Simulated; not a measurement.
# H_I (+1) in a 54-atom cell of NaI (Fm-3m), part 2 of 2

How does the lattice of NaI (Fm-3m) respond to H_I at charge +1, and which states lie at the filling edge? The model is a cell of 54 host atoms with 1 I taken out and 1 H put in.

Plane-wave PAW DFT, PBEsol; relaxation and single points of a defect supercell at fixed charge in a uniform background.

So far: The structure; Relaxation, PBEsol.

### 3. Single point

Level of this step: plane-wave PAW DFT, PBEsol; single point of a charged defect supercell on the structure relaxed with PBEsol; PAW set soft_1.

Defect states can disperse in a cell of this size, so the energy is taken again at a 2×2×2 shifted mesh, on the relaxed structure. This run also reports how far each state near the gap is spread, and the spin density at the nuclei.

The sampling is now a 2×2×2 shifted mesh.

qp1_M1.point/input.yaml

```yaml
crystal:
  checkpoint: "../qp1_M1.relax.run"
  host: checkpoint
total_charge: 1
basis:
  ecutwfc: 420
  xc_grid: 2
hamiltonian:
  xc: pbesol
  pseudopotentials: { kind: paw, paw: { folder: soft_1 }, xc_functional: pbe }
kpoints:
  mp_grid: { grid: [2, 2, 2], shift: [0.5, 0.5, 0.5] }
magnetization:
  spin_polarized: true
  initial_magnetization: 1
  spin_locking: { lock_magnetization: hard }
scf:
  occupations: { method: fermi_dirac, width: 0.01 }
  max_iter: 100
output:
  forces: true
  eigenvalues: true
  charged_corrections:
    epsilon: 3.48
    static_epsilon: 7.34
    defect_position: [0.5, 0.5, 0.5]
  eigenstates: { localisation: true }
  populations: true
  efg: {}
checkpoint:
  read: "../qp1_M1.relax.run"
  write: "../qp1_M1.point.run"
  compress: false
  write_wavefunctions: false
  write_every: 100000
```

On the command line:

```console
$ dft run input.yaml --threads 4 --pin off --max-ram 15073MiB --backend cpu --events-out ev --progress --plain --runs-dir out
```

Numbers of over 12 decimals in the logs are rounded to 6 here.

Log:

```text
[...]
crystal.checkpoint: the structure is that of <dir>, a `relax` run, at its step 5: its result, under pbesol at a charge of 1 e; 54 atoms read, 0 with a starting moment; crystal.structure_sha256 for this input is
I: output.efg is read without spin–orbit coupling, which moves field gradients at and beside such atoms by some per cent and up to a factor of two; PAW files take it under magnetization.noncollinear and magnetization.spin_orbit
[...]
Crystal: 54 atoms, lattice volume = 1771.634 Å³
Basis set: ecut = 420 eV, 34621 PW (Γ), exchange–correlation on 192×192×192 points (8 copies of the dense FFT grid, shifted against one another)
Bands: 412, of which v1, the nominal top of the filled ones, is band 343 counted from 1 (342 counted from 0)
Symmetry: 1 space group operations
[...]
k-points: 4 of 8 (time reversal used)
[...]
Starting moments: Σ|m| = 1 μB on 54 of 54 sites; this step starts from the density that it was given
[...]
SCF iter   9: F=-233175.090540 eV  HF=-233175.090540 eV  |F-HF|=1.75e-10  |Δ(HF+E_count)|=  2.33e-10  Δρ=6.06e-8 (↑5.89e-8 ↓6.06e-8)  dr2=3.63e-10  dr2_m=7.76e-13  M=1.000 μB ∫|m|=1.034 μB  ethr=1.00e-12  ⟨swp⟩=1.0  Hψ=7362  notcnv=0
SCF 1 converged in 9 iterations: F = -233175.090540 eV  dr2 = 3.63e-10
[...]
SCF converged after 9 iterations
Stability checked in part: among states of this total moment the steps that led to this state did not find it unstable. No probe was made; neither looks for a lower state of another moment (fixed_total_moment; see scf.lower_state_search)
an eigenvalue changed by more than its tolerance at an iteration that met the thresholds in force, so the SCF went on 2 times: the last check was not made
the last check of whether an eigenvalue changes by more than its tolerance under the output density was not made (no_room)
Magnetization: 1.0000 μB (343.0000 up, 342.0000 down)
Absolute magnetization: 1.0323 μB (∫|ρ↑−ρ↓|, with the PAW one-centre terms)
[...]
Per-site moments (μB) at R_I (Å): [(-4.103897510496215e-6, 1.289280), (0.000160775, 1.317884), (0.000110139, 1.317992), [... 51 left out ...]
Free energy (F): -233175.090540 eV
[...]
Internal energy: -233175.090540 eV  (E = F + TS)
E sigma→0 (E₀):  -233175.090540 eV
Fermi energy:    3.967130 (↑ 4.977552, ↓ 3.963827) eV
[...]
--- Forces (eV/Å), atoms counted from 1 ---
  atom   1  Na    -0.00018002    -0.00002406     0.00000146
  atom   2  I      0.00047125     0.00069854     0.00093872
  [... 7 atoms left out ...]
  atom  10  I      0.00182535    -0.00318606    -0.00485744
  [... 15 atoms left out ...]
  atom  26  I     -0.00772214    -0.00508049     0.00139790
  [... 1 atom left out ...]
  atom  28  H     -0.00058301     0.00125294    -0.00061058
  atom  29  Na    -0.00038150     0.00008648     0.00425276
  [... 3 atoms left out ...]
  atom  33  Na    -0.00113645     0.00184962    -0.00155098
  atom  34  I      0.00825265     0.00072049     0.00658627
  atom  35  Na    -0.00313913     0.00070943    -0.00122371
  [... 9 atoms left out ...]
  atom  45  Na     0.00201719     0.00116756    -0.00099112
  [... 1 atom left out ...]
  atom  47  Na     0.00021694    -0.00404314     0.00117948
  [... 3 atoms left out ...]
  atom  51  Na     0.00111293     0.00102899    -0.00117893
  [... 3 atoms left out ...]
  max |Σ_I F_I| component: 5.59e-7 eV/Å
--- PAW observables at the nuclei: V_zz in 10²¹ V/m², potentials from the cell's mean, atoms counted from 1 ---
  [... 18 lines on atoms farther from the defect left out ...]
  atom  10  I  V_zz =    +2.713345   η = 0.9969   by run symmetry: allowed
            electrostatic potential = -8885.482973 V   contact ρ = 1713235.487164 e/Å³   contact ρ_s (e/Å³): all electrons -0.006513, valence -0.006604
  [... 30 lines on atoms farther from the defect left out ...]
  atom  26  I  V_zz =    -2.721115   η = 0.9890   by run symmetry: allowed
[...]
atom  28  H  V_zz =    +0.000646   η = 0.7832   by run symmetry: allowed
[...]
atom  29  Na V_zz =    +0.385847   η = 0.0128   by run symmetry: allowed
[...]
atom  33  Na V_zz =    +0.389867   η = 0.0026   by run symmetry: allowed
[...]
atom  34  I  V_zz =    -2.716277   η = 0.9907   by run symmetry: allowed
[...]
atom  35  Na V_zz =    +0.388234   η = 0.0147   by run symmetry: allowed
[...]
atom  45  Na V_zz =    +0.388529   η = 0.0157   by run symmetry: allowed
[...]
atom  47  Na V_zz =    +0.386061   η = 0.0180   by run symmetry: allowed
[...]
atom  51  Na V_zz =    +0.390966   η = 0.0130   by run symmetry: allowed
[...]
--- Charged-cell corrections in eV (Makov–Payne, q = +1.000 e, ε = 3.480 of the electrons, 7.340 with the ions) ---
[...]
E_corr1          = +0.493845  (monopole, q²α_M/2εL)
  F Makov-Payne    = n/a  (the rows are of the electrons' constant alone; dft place-levels tells what screens the charge)
[...]
--- Band table (eV; the first three rows and the last of 8) ---
[...]
[... further k-points left out ...]
--- Löwdin populations: 54 sites ---
  site symbol       q [e]    m [muB]
     0     Na      8.3895     0.0000
     1      I     17.5605     0.0002
  [... 7 atoms left out ...]
     9      I     17.5612     0.0040
  [... 15 atoms left out ...]
    25      I     17.5612     0.0041
  [... 1 atom left out ...]
    27      H      0.9811     0.9438
    28     Na      8.3783     0.0010
  [... 3 atoms left out ...]
    32     Na      8.3779     0.0010
    33      I     17.5612     0.0040
    34     Na      8.3781     0.0010
  [... 9 atoms left out ...]
    44     Na      8.3783     0.0010
  [... 1 atom left out ...]
    46     Na      8.3785     0.0010
  [... 3 atoms left out ...]
    50     Na      8.3781     0.0010
  [... 3 atoms left out ...]
  spilling = 0.001619 (of n_electrons = 685.000000)
```

Run time: 9.7 min. Hardware: 4 threads of Arm Neoverse V1, shared host; peak memory 12 GiB; 36 min of CPU time.

Reading the cycles: dr2 is the Hartree energy of the density residual (eV), the measure of convergence; HF is the Harris–Foulkes estimate of the energy, which meets the free energy F at convergence.

Under PBEsol at a 2×2×2 shifted mesh the largest force component on this structure is 0.01 eV/Å.

States next to the filling edge at the first k-point, on the run's own zero (eigenstates.tsv). The participation number counts the atoms that a state is spread over, of 54; bands count from 0.

| spin | band | energy (eV) | occupation | participation | largest share on | share |
| --- | --- | --- | --- | --- | --- | --- |
| down | 336 | 2.834 | 1.00 | 24.0 | I8 | 0.07 |
| down | 337 | 2.841 | 1.00 | 24.8 | I14 | 0.06 |
| down | 338 | 2.895 | 1.00 | 30.6 | I54 | 0.04 |
| down | 339 | 2.896 | 1.00 | 30.6 | I54 | 0.04 |
| down | 340 | 3.030 | 1.00 | 26.4 | I8 | 0.06 |
| down | 341 | 3.031 | 1.00 | 26.3 | I52 | 0.05 |
| down | 342 | 4.890 | 0.00 | 1.8 | H28 | 0.75 |
| down | 343 | 7.022 | 0.00 | 51.0 | H28 | 0.04 |
| down | 344 | 7.813 | 0.00 | 41.1 | H28 | 0.06 |
| down | 345 | 8.037 | 0.00 | 38.1 | Na33 | 0.06 |
| down | 346 | 8.037 | 0.00 | 38.1 | Na45 | 0.05 |
| up | 337 | 2.834 | 1.00 | 20.7 | I2 | 0.09 |
| up | 338 | 2.840 | 1.00 | 24.7 | I18 | 0.06 |
| up | 339 | 2.894 | 1.00 | 30.6 | I54 | 0.04 |
| up | 340 | 2.895 | 1.00 | 30.6 | I54 | 0.04 |
| up | 341 | 3.030 | 1.00 | 26.3 | I8 | 0.06 |
| up | 342 | 3.030 | 1.00 | 26.3 | I52 | 0.06 |
| up | 343 | 6.918 | 0.00 | 51.8 | H28 | 0.03 |
| up | 344 | 7.743 | 0.00 | 31.2 | H28 | 0.10 |
| up | 345 | 7.970 | 0.00 | 22.9 | H28 | 0.12 |
| up | 346 | 7.972 | 0.00 | 22.8 | H28 | 0.12 |
| up | 347 | 8.001 | 0.00 | 38.8 | Na27 | 0.05 |

Under PBEsol at the first k-point of a 2×2×2 shifted mesh, the highest filled state is spin down, spread over 26 of 54 atoms, and the lowest empty one, 1.86 eV above it, is spin down, spread over 2 of 54 atoms.

Valence electrons by atom (Löwdin), nearest atoms first, with the excess over far atoms of the same element, which can also hold differences between inequivalent host sites (the log counts sites from 0):

```csv
atom,distance from the centre (Å),electrons,excess
H28,0.03,0.981,-
Na33,3.45,8.378,-0.005
Na35,3.45,8.378,-0.005
Na29,3.45,8.378,-0.005
Na45,3.46,8.378,-0.005
Na51,3.46,8.378,-0.005
Na47,3.46,8.378,-0.004
I26,4.44,17.561,0.001
```

The largest moments in the atoms' spheres: H28 0.89, I40 0.00, I24 0.00, I22 0.00, I30 0.00, I46 0.00 μB.

Isotropic hyperfine couplings from the contact spin densities (Fermi contact term with core polarisation, no dipolar part), the largest:

```csv
atom,isotope,distance from the centre (Å),contact spin density (e/Å³),A (MHz)
H28,1H,0.03,2.05,1359.5
Na47,23Na,3.46,-0.00972,-1.7
Na29,23Na,3.45,-0.00952,-1.7
Na45,23Na,3.46,-0.00951,-1.7
Na35,23Na,3.45,-0.00913,-1.6
Na51,23Na,3.46,-0.00909,-1.6
Na33,23Na,3.45,-0.00891,-1.6
I16,127I,4.45,-0.00664,-0.9
I44,127I,4.46,-0.00662,-0.9
I24,127I,4.46,-0.00654,-0.9
```

From the caveats of place-levels on the PBEsol run of this state at a 2×2×2 shifted mesh, each cut to its opening words:

- charge +1 (1 μB): its alignment with the host at atomic sites is doubtful: the cell is too small to show whether the defect's potential has decayed: take a larger one

### 4. What came out

```json
{"charge": "+1", "total moment": "1.00 μB, locked in the input", "energy gained in the first finished relaxation of this state as set up": "0.38 eV, from the randomly displaced start", "largest displacement from the ideal sites": "0.25 Å", "neighbours of H28": "Na 3.43, Na 3.44, Na 3.44, Na 3.47, Na 3.47, Na 3.48 Å", "correction by place-levels, image charge and alignment (PBEsol)": "0.00 eV", "move of H28 off its site": "0.03 Å", "highest filled state at the first k-point": "spin down, spread over 26 of 54 atoms", "lowest empty state at the first k-point": "1.86 eV above it, spin down, spread over 2 of 54 atoms", "largest moment in an atom's sphere": "0.89 μB on H28", "largest contact hyperfine coupling": "1359 MHz (1H, H28)"}
```

At charge +1 the cell relaxes by 0.38 eV from its start (a figure that depends in part on that start) in its first finished relaxation; after the last one (PBEsol) atoms stand up to 0.25 Å from the ideal sites; at the first k-point the highest filled state is spread over 26 of 54 atoms and the lowest empty one lies 1.86 eV above it. place-levels (PBEsol) holds charge +1 at 1 μB, and puts (+1/0) at 0.31 eV above the valence top, with a gap of 3.59 eV. The energy fell by 0.383 eV from the randomly displaced start; against the sites as typed, Na51 ends farthest off, by 0.25 Å, once the mean shift is taken out. Against a neutral run at the same places, place-levels reads the difference in charge as narrow (0.00 Å where it is widest against the cell, wide from 1.92 Å); the carrier so read can be that of either run. What this leaves open: PBEsol makes the gap too small and tends to spread out bound carriers; spin–orbit coupling, which can matter with heavy atoms, is left out.

[Logs are printed without paths, hosts, clocks, repeated set-up lines and the standing remarks that a program may print on its own settings, such as how far it seeks lower states.]

[Hosts, paths, dates, database ids (printed as entryN), source tags and the programs' standing remarks are cut or masked in the printed files.]

[A defect's name tells the site on which it was built; relaxed atoms can leave that site.]

[For some hosts the program warned that the k-mesh of the response run may be too coarse for force constants and the static dielectric constant; such warnings are not shown here.]
